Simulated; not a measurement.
**An extra electron or hole in a frame of Li+ PF6- in diethyl carbonate and 1,3-dioxolane from 400 K (106 atoms)**

Does an extra electron or hole in a frame of Li+ PF6- in diethyl carbonate and 1,3-dioxolane from 400 K (106 atoms) stay spread out, or do the atoms trap it?

Method: Kohn-Sham DFT, PBE+D4, PAW (set soft_2), plane waves.

## Step 1: Set-up

The cell holds 106 atoms: 27 C, 17 O, 54 H, 1 P, 6 F and 1 Li. Its edges and angles: a = 10.578 Å, b = 10.578 Å, c = 10.578 Å, α = 90.0°, β = 90.0°, γ = 90.0°. 3 diethyl carbonate, 4 1,3-dioxolane, 1 Li+, 1 PF6- placed at random, at 1.13 g/cm³; overlaps pushed apart, then 10 ps at 550 K with stiff harmonic cages for PF6 and BF4 with UFF radii; Joung-Cheatham ions (J. Phys. Chem. B 112, 9020 (2008)); MMFF94 bonds, angles, torsions, charges and radii (Halgren, J. Comput. Chem. 17, 490 (1996)) in harmonic and 12-6 forms; charges of ions scaled by 0.8. Snapshot after 30 ps at 400 K and fixed volume.

Limits known from the start: The network of contacts between molecules at the start is that of the classical potential that made the cell, and needn't be the one that DFT or experiment would give. Sampling is at Γ alone, for a cell whose shortest periodic width is 11 Å. The liquid is relaxed first, so the results are those of a frozen frame at zero temperature.

## Step 2: Single point at the start

The forces at the start show how far the geometry lies from a minimum of this functional.

input.yaml

```yaml
crystal:
  lattice:
    - [10.57806, 0.0, 0.0]
    - [0.0, 10.57806, 0.0]
    - [0.0, 0.0, 10.57806]
  atoms:
    - { symbol: C, position: [0.91783, 0.5034, 0.28672] }
    - { symbol: C, position: [0.03752, 0.45668, 0.34738] }
    - { symbol: O, position: [0.99616, 0.3563, 0.43304] }
    - { symbol: C, position: [0.0765, 0.32997, 0.53729] }
    - { symbol: O, position: [0.05807, 0.25118, 0.6234] }
    - { symbol: O, position: [0.17716, 0.40458, 0.52832] }
    - { symbol: C, position: [0.26497, 0.39857, 0.63254] }
    - { symbol: C, position: [0.24925, 0.508, 0.7199] }
    - { symbol: H, position: [0.93928, 0.5489, 0.19918] }
    - { symbol: H, position: [0.85641, 0.41966, 0.27783] }
    - { symbol: H, position: [0.88354, 0.56855, 0.36402] }
    - { symbol: H, position: [0.11268, 0.41392, 0.2847] }
    - { symbol: H, position: [0.08033, 0.54333, 0.39264] }
    - { symbol: H, position: [0.35545, 0.39599, 0.58212] }
    - { symbol: H, position: [0.25183, 0.30999, 0.68442] }
    - { symbol: H, position: [0.32154, 0.5091, 0.79303] }
    - { symbol: H, position: [0.25171, 0.60014, 0.66799] }
    - { symbol: H, position: [0.16152, 0.48772, 0.77815] }
    - { symbol: C, position: [0.56474, 0.69375, 0.48893] }
    - { symbol: C, position: [0.60763, 0.59463, 0.39891] }
    - { symbol: O, position: [0.51114, 0.50013, 0.38258] }
    - { symbol: C, position: [0.4578, 0.50252, 0.27146] }
    - { symbol: O, position: [0.46604, 0.58893, 0.19514] }
    - { symbol: O, position: [0.42569, 0.37815, 0.23776] }
    - { symbol: C, position: [0.38648, 0.37904, 0.10109] }
    - { symbol: C, position: [0.498, 0.38535, 0.01162] }
    - { symbol: H, position: [0.53548, 0.78866, 0.44285] }
    - { symbol: H, position: [0.48212, 0.65723, 0.53805] }
    - { symbol: H, position: [0.64441, 0.71834, 0.55392] }
    - { symbol: H, position: [0.63874, 0.64168, 0.31305] }
    - { symbol: H, position: [0.69257, 0.5549, 0.44229] }
    - { symbol: H, position: [0.31679, 0.45223, 0.08956] }
    - { symbol: H, position: [0.33717, 0.28952, 0.08975] }
    - { symbol: H, position: [0.55187, 0.30743, 0.03545] }
    - { symbol: H, position: [0.4744, 0.36856, 0.91864] }
    - { symbol: H, position: [0.55783, 0.46209, 0.03591] }
    - { symbol: C, position: [0.77422, 0.63426, 0.97966] }
    - { symbol: C, position: [0.69847, 0.63014, 0.86565] }
    - { symbol: O, position: [0.67886, 0.76232, 0.83979] }
    - { symbol: C, position: [0.55052, 0.79895, 0.82774] }
    - { symbol: O, position: [0.45937, 0.72558, 0.81606] }
    - { symbol: O, position: [0.53705, 0.92174, 0.79733] }
    - { symbol: C, position: [0.40936, 0.96012, 0.79522] }
    - { symbol: C, position: [0.41538, 0.10186, 0.79658] }
    - { symbol: H, position: [0.86095, 0.69467, 0.97433] }
    - { symbol: H, position: [0.72183, 0.66431, 0.05634] }
    - { symbol: H, position: [0.80864, 0.53795, 0.99863] }
    - { symbol: H, position: [0.75886, 0.59253, 0.78849] }
    - { symbol: H, position: [0.61004, 0.57384, 0.89035] }
    - { symbol: H, position: [0.3368, 0.92236, 0.86857] }
    - { symbol: H, position: [0.38849, 0.93341, 0.70104] }
    - { symbol: H, position: [0.48543, 0.13804, 0.86568] }
    - { symbol: H, position: [0.45175, 0.13159, 0.70491] }
    - { symbol: H, position: [0.31829, 0.14294, 0.80012] }
    - { symbol: C, position: [0.70847, 0.98819, 0.2926] }
    - { symbol: C, position: [0.65719, 0.07095, 0.18436] }
    - { symbol: O, position: [0.56078, 0.98613, 0.13553] }
    - { symbol: C, position: [0.62928, 0.87253, 0.12268] }
    - { symbol: O, position: [0.70132, 0.8617, 0.2419] }
    - { symbol: H, position: [0.8018, 0.02019, 0.32649] }
    - { symbol: H, position: [0.64219, 0.99158, 0.36908] }
    - { symbol: H, position: [0.614, 0.15323, 0.21632] }
    - { symbol: H, position: [0.72675, 0.08361, 0.10887] }
    - { symbol: H, position: [0.7023, 0.8712, 0.05129] }
    - { symbol: H, position: [0.57052, 0.78874, 0.09833] }
    - { symbol: C, position: [0.22042, 0.73294, 0.07064] }
    - { symbol: C, position: [0.23977, 0.73904, 0.21368] }
    - { symbol: O, position: [0.15451, 0.83545, 0.24693] }
    - { symbol: C, position: [0.08436, 0.87693, 0.13888] }
    - { symbol: O, position: [0.10456, 0.79076, 0.03911] }
    - { symbol: H, position: [0.30848, 0.75497, 0.02224] }
    - { symbol: H, position: [0.20767, 0.62955, 0.05485] }
    - { symbol: H, position: [0.19844, 0.65992, 0.26067] }
    - { symbol: H, position: [0.33081, 0.76122, 0.25932] }
    - { symbol: H, position: [0.11987, 0.96281, 0.11224] }
    - { symbol: H, position: [0.98566, 0.88829, 0.15872] }
    - { symbol: C, position: [0.08476, 0.88684, 0.57168] }
    - { symbol: C, position: [0.98288, 0.79446, 0.54597] }
    [... 22 atom lines left out ...]
    - { symbol: F, position: [0.97252, 0.15446, 0.16188] }
    - { symbol: F, position: [0.85401, 0.25825, 0.02296] }
    - { symbol: F, position: [0.04581, 0.33733, 0.07118] }
    - { symbol: F, position: [0.00598, 0.26531, 0.8753] }
    - { symbol: F, position: [0.14286, 0.16502, 0.00238] }
    - { symbol: Li, position: [0.97554, 0.14695, 0.72541] }
kpoints:
  mp_grid: { grid: [1, 1, 1] }
hamiltonian:
  xc: pbe
  dispersion: d4
scf:
  occupations: { method: fixed }
output:
  forces: true
```

The run is started by

```bash
> dft run input.yaml --threads 4 --pin off --max-ram 8192MiB --backend cpu --events-out ev --progress --plain --runs-dir out
```

Numbers of over 12 decimals in the logs are rounded to 6 here.

The log of the run:

```text
[...]
Pseudopotentials: kind: paw
Pseudopotential: C, paw, valence charge 4, recommended cutoff 420 eV (normal), C.paw
Pseudopotential: O, paw, valence charge 6, recommended cutoff 420 eV (normal), O.paw
Pseudopotential: H, paw, valence charge 1, recommended cutoff 420 eV (normal), H.paw
Pseudopotential: P, paw, valence charge 5, recommended cutoff 420 eV (normal), P.paw
Pseudopotential: F, paw, valence charge 7, recommended cutoff 420 eV (normal), F.paw
Pseudopotential: Li, paw, valence charge 3, recommended cutoff 420 eV (normal), Li.paw
[... 5 lines on functional and potentials left out ...]
Crystal: 106 atoms, lattice volume = 1183.636 Å³
Basis set: ecut = 420 eV, 23031 PW (Γ), exchange–correlation on 144×144×144 points (8 copies of the dense FFT grid, shifted against one another)
Bands: 263, of which v1, the nominal top of the filled ones, is band 157 counted from 1 (156 counted from 0)
Symmetry: 1 space group operations
Space group: P1 (ITA 1), of the structure as read, at distance tolerance 1.1e-4 Å
k-points: 1
[... 13 lines on functional and potentials left out ...]
Initial density: superposition of atomic densities (neutral atoms: chi_scale 0, normalization atom), corrected by the library's trained network
Initial wavefunctions: pseudopotential atomic-orbital guess
[...]
SCF iter   1: F=—  HF=-23090.618618 eV  |F-HF|=—  |Δ(HF+E_count)|=         —  Δρ=6.43e-3  dr2=6.70e-1  ethr=1.77e-3  ⟨swp⟩=4.0  Hψ=915  notcnv=0  defer=104
preconditioner: auto → Resta (q_TF=auto, 2.187 Å⁻¹)  ε∞=2.3  [insulator: Δε(μ)=4.757 eV  Ē_g=16.036 eV  n_scr=202 (ndim 8)  ℏωp=18.5 eV  f_vac=0.298  ε∞_Penn≈2.3]
SCF iter   2: F=—  HF=-23090.458323 eV  |F-HF|=—  |Δ(HF+E_count)|=   1.60e-1  Δρ=3.33e-3  dr2=1.35e-1  ethr=2.13e-4  ⟨swp⟩=4.0  Hψ=452  notcnv=0  defer=104
SCF iter   3: F=—  HF=-23090.439510 eV  |F-HF|=—  |Δ(HF+E_count)|=   1.88e-2  Δρ=1.57e-3  dr2=4.14e-2  ethr=4.30e-5  ⟨swp⟩=3.0  Hψ=305  notcnv=0  defer=43
automatic band count: iteration 3 solves 202 bands in place of 263: the levels show a gap, and the empty bands left out lie too high to hold charge; the band table lists the bands solved (type scf.n_extra_bands for more)
SCF iter   4: F=—  HF=-23090.433293 eV  |F-HF|=—  |Δ(HF+E_count)|=   6.22e-3  Δρ=7.12e-4  dr2=7.25e-3  ethr=1.32e-5  ⟨swp⟩=3.0  Hψ=319  notcnv=0  defer=43
SCF iter   5: F=—  HF=-23090.432448 eV  |F-HF|=—  |Δ(HF+E_count)|=   8.44e-4  Δρ=3.46e-4  dr2=1.48e-3  ethr=2.31e-6  ⟨swp⟩=3.0  Hψ=375  notcnv=0  defer=43
[...]
SCF iter  10: F=—  HF=-23090.433368 eV  |F-HF|=—  |Δ(HF+E_count)|=   2.71e-7  Δρ=3.13e-6  dr2=1.27e-7  ethr=2.12e-10  ⟨swp⟩=3.0  Hψ=305  notcnv=0  defer=43
SCF iter  11: F=-23090.433368 eV  HF=-23090.433368 eV  |F-HF|=1.61e-8  |Δ(HF+E_count)|=   4.31e-8  Δρ=1.37e-6  dr2=2.55e-8  ethr=3.18e-11  ⟨swp⟩=5.0  Hψ=663  notcnv=0
SCF 1 converged in 11 iterations: F = -23090.433368 eV  dr2 = 2.55e-8
[...]
SCF converged after 11 iterations
Free energy (F): -23090.433368 eV
Harris-Foulkes:  -23090.433368 eV  (|F-HF|=1.61e-8)
Internal energy: -23090.433368 eV  (E = F + TS)
E sigma→0 (E₀):  -23090.433368 eV
Fermi energy:    -0.528377 eV
--- Per-component energies (eV) ---
[...]
Σ components = -23090.433368   (vs F -23090.433368, Δ=0.00e0)
--- Forces (eV/Å), atoms counted from 1 ---
  atom   1  C     -0.09455317    -0.58261867     1.90496313
  atom   2  C      1.39021662     0.24401541    -0.62237005
  atom   3  O      1.25867226    -0.72305444     2.77661952
  atom   4  C     -0.76609428     0.28314444    -0.93286193
[...]
atom 106  Li     0.38562425    -0.37353577     0.68383984
  max |Σ_I F_I| component: 1.02e-4 eV/Å
```

Wall time 11 s (4 threads of Arm Neoverse V1, shared host); peak memory 1.2 GiB; 38 s of CPU time.

Reading the cycles: dr2 is the Hartree energy of the density residual (eV), the measure of convergence; HF is the Harris–Foulkes estimate of the energy, which meets the free energy F at convergence.

The r.m.s. force at the start is 1.0 eV/Å.

## Step 3: Relaxation

With the cell held, the atoms are moved downhill towards a nearby minimum.

input.yaml

```yaml
crystal:
  lattice:
    - [10.57806, 0.0, 0.0]
    - [0.0, 10.57806, 0.0]
    - [0.0, 0.0, 10.57806]
  atoms:
    [... the 106 atom lines of step 2 ...]
kpoints:
  mp_grid: { grid: [1, 1, 1] }
hamiltonian:
  xc: pbe
  dispersion: d4
scf:
  occupations: { method: fixed }
output:
  forces: true
relax:
  f_tol: 0.06
  max_steps: 150
```

The log of the run:

```text
[...]
Crystal: 106 atoms, lattice volume = 1183.636 Å³
Basis set: ecut = 420 eV, 23031 PW (Γ), exchange–correlation on 144×144×144 points (8 copies of the dense FFT grid, shifted against one another)
Bands: 263, of which v1, the nominal top of the filled ones, is band 157 counted from 1 (156 counted from 0)
Symmetry: 1 space group operations
[...]
k-points: 1
[...]
SCF iter   1: F=—  HF=-23090.618618 eV  |F-HF|=—  |Δ(HF+E_count)|=         —  Δρ=6.43e-3  dr2=6.70e-1  ethr=1.77e-3  ⟨swp⟩=4.0  Hψ=915  notcnv=0  defer=104
[...]
SCF iter   7: F=-23090.433360 eV  HF=-23090.433376 eV  |F-HF|=1.62e-5  |Δ(HF+E_count)|=   4.05e-5  Δρ=4.29e-5  dr2=2.15e-5  ethr=2.87e-8  ⟨swp⟩=3.0  Hψ=702  notcnv=0
SCF 1 converged in 7 iterations: F = -23090.433360 eV  dr2 = 2.15e-5
[...]
relax step   1: F+E_penalty+E_count = -23090.43336026 eV  Δ(F+E_penalty+E_count) = +0.000e0 eV  max|allowed force component| = 3.703e0 eV/Å  Δτ_max = 0.0000 Å  (7 SCF iters, dr2 threshold 9.00e-5 eV, accepted)
[... from here on, the SCF cycles and remarks between the steps are left out ...]
relax step   2: F+E_penalty+E_count = -23094.98426956 eV  Δ(F+E_penalty+E_count) = -4.551e0 eV  max|allowed force component| = 2.492e0 eV/Å  Δτ_max = 0.1946 Å  (7 SCF iters, dr2 threshold 1.00e-4 eV, accepted)
relax step   3: F+E_penalty+E_count = -23096.10510797 eV  Δ(F+E_penalty+E_count) = -1.121e0 eV  max|allowed force component| = 1.966e0 eV/Å  Δτ_max = 0.1922 Å  (7 SCF iters, dr2 threshold 1.00e-4 eV, accepted)
relax step   4: F+E_penalty+E_count = -23096.56043190 eV  Δ(F+E_penalty+E_count) = -4.553e-1 eV  max|allowed force component| = 9.926e-1 eV/Å  Δτ_max = 0.1985 Å  (7 SCF iters, dr2 threshold 1.00e-4 eV, accepted)
relax step   5: F+E_penalty+E_count = -23096.78638120 eV  Δ(F+E_penalty+E_count) = -2.259e-1 eV  max|allowed force component| = 5.834e-1 eV/Å  Δτ_max = 0.1919 Å  (6 SCF iters, dr2 threshold 1.00e-4 eV, accepted)
relax step   6: F+E_penalty+E_count = -23096.89098639 eV  Δ(F+E_penalty+E_count) = -1.046e-1 eV  max|allowed force component| = 3.337e-1 eV/Å  Δτ_max = 0.1942 Å  (6 SCF iters, dr2 threshold 8.68e-5 eV, accepted)
relax step   7: F+E_penalty+E_count = -23096.95877221 eV  Δ(F+E_penalty+E_count) = -6.779e-2 eV  max|allowed force component| = 3.168e-1 eV/Å  Δτ_max = 0.1948 Å  (7 SCF iters, dr2 threshold 3.65e-5 eV, accepted)
relax step   8: F+E_penalty+E_count = -23097.01449041 eV  Δ(F+E_penalty+E_count) = -5.572e-2 eV  max|allowed force component| = 2.972e-1 eV/Å  Δτ_max = 0.1948 Å  (7 SCF iters, dr2 threshold 3.28e-5 eV, accepted)
relax step   9: F+E_penalty+E_count = -23097.05065111 eV  Δ(F+E_penalty+E_count) = -3.616e-2 eV  max|allowed force component| = 3.835e-1 eV/Å  Δτ_max = 0.1928 Å  (6 SCF iters, dr2 threshold 7.77e-5 eV, accepted)
relax step  10: F+E_penalty+E_count = -23097.08779030 eV  Δ(F+E_penalty+E_count) = -3.714e-2 eV  max|allowed force component| = 3.084e-1 eV/Å  Δτ_max = 0.1948 Å  (6 SCF iters, dr2 threshold 1.00e-4 eV, accepted)
relax step  11: F+E_penalty+E_count = -23097.11524706 eV  Δ(F+E_penalty+E_count) = -2.746e-2 eV  max|allowed force component| = 2.601e-1 eV/Å  Δτ_max = 0.0906 Å  (6 SCF iters, dr2 threshold 6.15e-5 eV, accepted)
relax step  12: F+E_penalty+E_count = -23097.14781768 eV  Δ(F+E_penalty+E_count) = -3.257e-2 eV  max|allowed force component| = 3.141e-1 eV/Å  Δτ_max = 0.1911 Å  (7 SCF iters, dr2 threshold 4.38e-5 eV, accepted)
relax step  13: F+E_penalty+E_count = -23097.16561352 eV  Δ(F+E_penalty+E_count) = -1.780e-2 eV  max|allowed force component| = 2.172e-1 eV/Å  Δτ_max = 0.0786 Å  (6 SCF iters, dr2 threshold 7.02e-5 eV, accepted)
relax step  14: F+E_penalty+E_count = -23097.18265862 eV  Δ(F+E_penalty+E_count) = -1.705e-2 eV  max|allowed force component| = 1.307e-1 eV/Å  Δτ_max = 0.0936 Å  (7 SCF iters, dr2 threshold 2.25e-5 eV, accepted)
relax step  15: F+E_penalty+E_count = -23097.19189094 eV  Δ(F+E_penalty+E_count) = -9.232e-3 eV  max|allowed force component| = 9.954e-2 eV/Å  Δτ_max = 0.1033 Å  (7 SCF iters, dr2 threshold 6.18e-6 eV, accepted)
relax step  16: F+E_penalty+E_count = -23097.19552924 eV  Δ(F+E_penalty+E_count) = -3.638e-3 eV  max|allowed force component| = 2.244e-1 eV/Å  Δτ_max = 0.0852 Å  (9 SCF iters, accepted)
relax step  17: F+E_penalty+E_count = -23097.20041010 eV  Δ(F+E_penalty+E_count) = -4.881e-3 eV  max|allowed force component| = 7.768e-2 eV/Å  Δτ_max = 0.0474 Å  (5 SCF iters, dr2 threshold 2.92e-5 eV, accepted)
relax step  18: F+E_penalty+E_count = -23097.20391228 eV  Δ(F+E_penalty+E_count) = -3.502e-3 eV  max|allowed force component| = 8.702e-2 eV/Å  Δτ_max = 0.0449 Å  (9 SCF iters, accepted)
relax step  19: F+E_penalty+E_count = -23097.20894351 eV  Δ(F+E_penalty+E_count) = -5.031e-3 eV  max|allowed force component| = 1.022e-1 eV/Å  Δτ_max = 0.1217 Å  (9 SCF iters, accepted)
relax step  20: F+E_penalty+E_count = -23097.21189580 eV  Δ(F+E_penalty+E_count) = -2.952e-3 eV  max|allowed force component| = 1.067e-1 eV/Å  Δτ_max = 0.0922 Å  (6 SCF iters, dr2 threshold 1.04e-5 eV, accepted)
relax step  21: F+E_penalty+E_count = -23097.21519799 eV  Δ(F+E_penalty+E_count) = -3.302e-3 eV  max|allowed force component| = 1.080e-1 eV/Å  Δτ_max = 0.0873 Å  (6 SCF iters, dr2 threshold 1.14e-5 eV, accepted)
relax step  22: F+E_penalty+E_count = -23097.21926770 eV  Δ(F+E_penalty+E_count) = -4.070e-3 eV  max|allowed force component| = 1.015e-1 eV/Å  Δτ_max = 0.1415 Å  (7 SCF iters, dr2 threshold 1.17e-5 eV, accepted)
relax step  23: F+E_penalty+E_count = -23097.22138902 eV  Δ(F+E_penalty+E_count) = -2.121e-3 eV  max|allowed force component| = 1.630e-1 eV/Å  Δτ_max = 0.1452 Å  (7 SCF iters, dr2 threshold 9.08e-6 eV, accepted)
relax step  24: F+E_penalty+E_count = -23097.22261900 eV  Δ(F+E_penalty+E_count) = -1.230e-3 eV  max|allowed force component| = 2.650e-1 eV/Å  Δτ_max = 0.1213 Å  (5 SCF iters, dr2 threshold 2.34e-5 eV, accepted)
relax step  25: F+E_penalty+E_count = -23097.22755689 eV  Δ(F+E_penalty+E_count) = -4.938e-3 eV  max|allowed force component| = 1.652e-1 eV/Å  Δτ_max = 0.0365 Å  (5 SCF iters, dr2 threshold 7.02e-5 eV, accepted)
relax step  26: F+E_penalty+E_count = -23097.23053370 eV  Δ(F+E_penalty+E_count) = -2.977e-3 eV  max|allowed force component| = 6.508e-2 eV/Å  Δτ_max = 0.0472 Å  (6 SCF iters, dr2 threshold 1.06e-5 eV, accepted)
relax step  27: F+E_penalty+E_count = -23097.23362409 eV  Δ(F+E_penalty+E_count) = -3.090e-3 eV  max|allowed force component| = 3.873e-2 eV/Å  Δτ_max = 0.0981 Å  (8 SCF iters, accepted)
relax step  28: F+E_penalty+E_count = -23097.23589674 eV  Δ(F+E_penalty+E_count) = -2.273e-3 eV  max|allowed force component| = 1.730e-1 eV/Å  Δτ_max = 0.1963 Å  (9 SCF iters, accepted)
relax step  29: F+E_penalty+E_count = -23097.23789149 eV  Δ(F+E_penalty+E_count) = -1.995e-3 eV  max|allowed force component| = 7.027e-2 eV/Å  Δτ_max = 0.0207 Å  (5 SCF iters, dr2 threshold 1.06e-5 eV, accepted)
relax step  30: F+E_penalty+E_count = -23097.23928340 eV  Δ(F+E_penalty+E_count) = -1.392e-3 eV  max|allowed force component| = 1.545e-2 eV/Å  Δτ_max = 0.0634 Å  (8 SCF iters, accepted)
relax step  31: F+E_penalty+E_count = -23097.23969858 eV  Δ(F+E_penalty+E_count) = -4.152e-4 eV  max|allowed force component| = 9.810e-2 eV/Å  Δτ_max = 0.1290 Å  (9 SCF iters, accepted)
relax step  32: F+E_penalty+E_count = -23097.24048962 eV  Δ(F+E_penalty+E_count) = -7.910e-4 eV  max|allowed force component| = 5.770e-2 eV/Å  Δτ_max = 0.0134 Å  (7 SCF iters, accepted)
SCF converged after 7 iterations
Free energy (F): -23097.240490 eV
[...]
Internal energy: -23097.240490 eV  (E = F + TS)
E sigma→0 (E₀):  -23097.240490 eV
Fermi energy:    -0.827746 eV
[...]
--- Forces (eV/Å), atoms counted from 1 ---
  atom   1  C      0.00010519    -0.00203814     0.00210642
  atom   2  C     -0.00250473    -0.00240563    -0.00082050
  atom   3  O      0.00512194     0.00302688     0.00309384
  atom   4  C     -0.00328027    -0.00850608    -0.00755986
  atom   5  O     -0.00238929     0.00270392    -0.00020926
  atom   6  O      0.00280928     0.00341872     0.00411250
  atom   7  C     -0.00343857     0.00141300    -0.00242108
  atom   8  C      0.00038286     0.00027911    -0.00157451
  atom   9  H     -0.00072102    -0.00009645    -0.00136475
  atom  10  H      0.00042073     0.00076267    -0.00043964
  atom  11  H     -0.00096747    -0.00009583    -0.00049930
  atom  12  H      0.00007703     0.00046203     0.00036422
  atom  13  H      0.00019940     0.00041027    -0.00038679
  atom  14  H      0.00046022     0.00008296    -0.00067031
[...]
atom 105  F     -0.00693314     0.00315466     0.00064155
  atom 106  Li    -0.00603590    -0.00004188     0.00391665
  max |Σ_I F_I| component: 2.03e-4 eV/Å
--- Relaxed structure (32 steps of the walk, 32 accepted, 0 SCFs on fresh bases) ---
  F+E_penalty+E_count = -23097.24048962 eV   max|allowed force component| = 5.770e-2 eV/Å
  atoms:
    - { symbol: C, position: [0.882116, 0.478671, 0.287803] }
    - { symbol: C, position: [0.00921318, 0.462211, 0.350015] }
    - { symbol: O, position: [0.996082, 0.362639, 0.446290] }
    - { symbol: C, position: [0.093472, 0.335912, 0.521028] }
[...]
- { symbol: Li, position: [1.004435, 0.157270, 0.730082] }
```

Wall time 4 min (4 threads); peak memory 1.2 GiB.

The relaxation converged after 32 steps, 6.81 eV below its start, with a largest force component of 0.058 eV/Å.

(Continued in part 2 of 5.)

[Logs are printed without paths, hosts, clocks, repeated set-up lines and the standing remarks that a program may print on its own settings, such as how far it seeks lower states.]

[Hosts, paths, dates, database ids (printed as entryN), source tags and the programs' standing remarks are cut or masked in the printed files.]

[The MMFF94 radii named for the starting cell were scaled by 0.96; in molecules described by MMFF94, hydrogen bound to N, O or S took a small fixed 12-6 site in their place.]
